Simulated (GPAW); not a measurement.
# Cost against accuracy in the optics of Ge

How far do the settings move the optical read-outs of Ge?

Method: DFT, PBE, plane-wave PAW (GPAW data sets), scalar-relativistic, RPA, optical limit, in GPAW 26.7.0.

**1. The structure**

It takes space group Fd-3m (No. 227, cubic). The conventional cell has a = 5.658 Å, b = 5.658 Å, c = 5.658 Å, α = 90.00°, β = 90.00°, γ = 90.00°. Nearest to Ge lie 4 Ge at 2.45 Å.

Structure file:

```
Ge
1.0
     0.00000    2.82891    2.82891
     2.82891    0.00000    2.82891
     2.82891    2.82891    0.00000
Ge
2
Direct
  0.75000 0.75000 0.75000
  0.50000 0.50000 0.50000
```

**2. Dielectric function, RPA**

Local fields let the induced charge screen the field inside the cell, which as a rule lowers ε, most along directions where the density is uneven.

Input file df.py:

```python
from gpaw.response.df import DielectricFunction

df = DielectricFunction('full.gpw', frequencies={'type': 'nonlinear', 'domega0': 0.03, 'omega2': 8},
                        ecut=50,
                        eta=0.15,
                        nbands=27,
                        rate=0.1,
                        txt='df.txt')
for direction in ['x']:
    df.get_dielectric_function(xc='RPA', direction=direction, filename=f'df_{direction}.csv')
```

Started as:

```console
$ OMP_NUM_THREADS=1 python df.py
```

Numbers of over 12 decimals in the logs are rounded to 6 here.

Log:

```text
Using integrator: PointIntegrator
NonLinearFrequencyDescriptor(from 0.000 to 45.517 eV, 453 points)
Nonperiodic BCs:  [False False False]
Using integrator: PointIntegrator
NonLinearFrequencyDescriptor(from 0.000 to 45.517 eV, 453 points)
Nonperiodic BCs:  [False False False]
Using integrator: PointIntegrator

Calculating chi0 body with:
    Ground state adapter containing:
    Number of spins: 1
    Number of kpoints: 1331
    Number of irreducible kpoints: 56
    Number of completely occupied states: 1
    Number of partially occupied states: 5

[...]
Integral kind: spectral function wings

Calculating drude chi0 with:
    Number of frequency points:453
    Plasma frequency decay rate: 0.1 eV

    Ground state adapter containing:
    Number of spins: 1
    Number of kpoints: 1331
    Number of irreducible kpoints: 56
    Number of completely occupied states: 1
    Number of partially occupied states: 5

Symmetries of q_c:
    Direct symmetries (Uq -> q): 24
    Indirect symmetries (TUq -> q): 24
In total 48 allowed symmetries.

56 groups of equivalent kpoints. 95.792637% reduction.

Integral kind: intraband
Plasma frequency:
[[0.21+0.j 0.  +0.j 0.  +0.j]
 [0.  +0.j 0.21+0.j 0.  -0.j]
 [0.  +0.j 0.  -0.j 0.21+0.j]]
```

Run time: 5.3 s. Hardware: 1 thread of Arm Neoverse V2, shared host; peak memory 0.17 GiB.

The Im ε, E ∥ x has structure finer than the step of the table below, so its rows give means over 0.5 eV, whole bins alone (the curve runs from 0.305 to 14.0 eV). Peaks (eV: height): 1.59: 29.3, 3.76: 30.1, 4.70: 16.8.

Sum at mesh points, not converged in k. Table of Im ε, E ∥ x by photon energy; means over each step:

```csv
photon energy (eV),"Im ε, E ∥ x"
1.0,7.29
1.5,21.3
2.0,14.5
2.5,13.6
3.0,16.2
3.5,22.9
4.0,17.7
4.5,14.6
5.0,12.8
5.5,6.24
6.0,4.58
6.5,4.24
7.0,3.42
7.5,2.05
8.0,2.04
8.5,1.54
9.0,1.75
9.5,1.26
10.0,1.06
10.5,1.02
11.0,0.883
11.5,0.675
12.0,0.614
12.5,0.568
13.0,0.504
13.5,0.436
```

**3. Scissors of 0.4 eV**

The gap is opened by hand; the transitions move up and the static response falls.

df.py: that of step 2 with these lines changed.

```diff
@@ -7,2 +7,3 @@
                         rate=0.1,
+                        eshift=0.4,
                         txt='df.txt')
```

Started as:

```console
$ OMP_NUM_THREADS=1 python df.py
```

Log:

```text
Using integrator: PointIntegrator
NonLinearFrequencyDescriptor(from 0.000 to 45.517 eV, 453 points)
Nonperiodic BCs:  [False False False]

--- standard output ---
[traceback left out]
AssertionError: A rigid energy shift cannot be applied to the conduction bands if there is no band gap
```

The job ended after 0.84 s (1 thread; peak memory 0.12 GiB).

The run ended with an error.

The program's message: “AssertionError: A rigid energy shift cannot be applied to the conduction bands if there is no band gap”

**4. Scissors of 0.8 eV**

A scissors shift moves all empty bands up rigidly, as a cheap stand-in for the quasiparticle correction.

df.py: that of step 3 with these lines changed.

```diff
@@ -7,3 +7,3 @@
                         rate=0.1,
-                        eshift=0.4,
+                        eshift=0.8,
                         txt='df.txt')
```

Started as:

```console
$ OMP_NUM_THREADS=1 python df.py
```

Log:

```text
Using integrator: PointIntegrator
NonLinearFrequencyDescriptor(from 0.000 to 45.517 eV, 453 points)
Nonperiodic BCs:  [False False False]

--- standard output ---
[traceback left out]
AssertionError: A rigid energy shift cannot be applied to the conduction bands if there is no band gap
```

Wall time 0.84 s (1 thread); peak memory 0.12 GiB.

The run ended with an error.

The program's message: “AssertionError: A rigid energy shift cannot be applied to the conduction bands if there is no band gap”

**5. Scissors of 1.2 eV**

df.py: that of step 4 with these lines changed.

```diff
@@ -7,3 +7,3 @@
                         rate=0.1,
-                        eshift=0.8,
+                        eshift=1.2,
                         txt='df.txt')
```

Started as:

```console
$ OMP_NUM_THREADS=1 python df.py
```

Log:

```text
Using integrator: PointIntegrator
NonLinearFrequencyDescriptor(from 0.000 to 45.517 eV, 453 points)
Nonperiodic BCs:  [False False False]

--- standard output ---
[traceback left out]
AssertionError: A rigid energy shift cannot be applied to the conduction bands if there is no band gap
```

Elapsed: 0.84 s, on 1 thread; peak memory 0.12 GiB.

The run ended with an error.

The program's message: “AssertionError: A rigid energy shift cannot be applied to the conduction bands if there is no band gap”

**6. Scissors of 1.6 eV**

df.py: that of step 5 with these lines changed.

```diff
@@ -7,3 +7,3 @@
                         rate=0.1,
-                        eshift=1.2,
+                        eshift=1.6,
                         txt='df.txt')
```

Started as:

```console
$ OMP_NUM_THREADS=1 python df.py
```

Log:

```text
Using integrator: PointIntegrator
NonLinearFrequencyDescriptor(from 0.000 to 45.517 eV, 453 points)
Nonperiodic BCs:  [False False False]

--- standard output ---
[traceback left out]
AssertionError: A rigid energy shift cannot be applied to the conduction bands if there is no band gap
```

It took 0.84 s on 1 thread; peak memory 0.12 GiB.

The run ended with an error.

The program's message: “AssertionError: A rigid energy shift cannot be applied to the conduction bands if there is no band gap”

**7. Scissors of 2 eV**

df.py: that of step 6 with these lines changed.

```diff
@@ -7,3 +7,3 @@
                         rate=0.1,
-                        eshift=1.6,
+                        eshift=2.0,
                         txt='df.txt')
```

Started as:

```console
$ OMP_NUM_THREADS=1 python df.py
```

Log:

```text
Using integrator: PointIntegrator
NonLinearFrequencyDescriptor(from 0.000 to 45.517 eV, 453 points)
Nonperiodic BCs:  [False False False]

--- standard output ---
[traceback left out]
AssertionError: A rigid energy shift cannot be applied to the conduction bands if there is no band gap
```

It took 0.85 s on 1 thread; peak memory 0.12 GiB.

The run ended with an error.

The program's message: “AssertionError: A rigid energy shift cannot be applied to the conduction bands if there is no band gap”

**8. What came out**

**Reading.** The carriers' damping of 0.1 eV is typed, not computed; it shapes the response at the lowest energies. GPAW's carrier term has the form −ωp²/(ω + i·rate)², which damps like twice the rate and fails at low energy, so the curves leave the lowest energies out. In the base run the sum runs over mesh points 0.17 Å⁻¹ apart with no interpolation, so peaks are partly noise of the mesh, and the Drude plasma energy, a sum over the Fermi surface, isn't converged. Besides steps told in other documents, this task had 5 steps that the program refused or didn't finish; those not told in a step above aren't shown.

[Machine, clock and banner lines and Python warnings are left out of the logs.]

[Logs are printed without paths, hosts, clocks, repeated set-up lines and the standing remarks that a program may print on its own settings, such as how far it seeks lower states.]

[Hosts, paths, dates, database ids (printed as entryN), source tags and the programs' standing remarks are cut or masked in the printed files.]
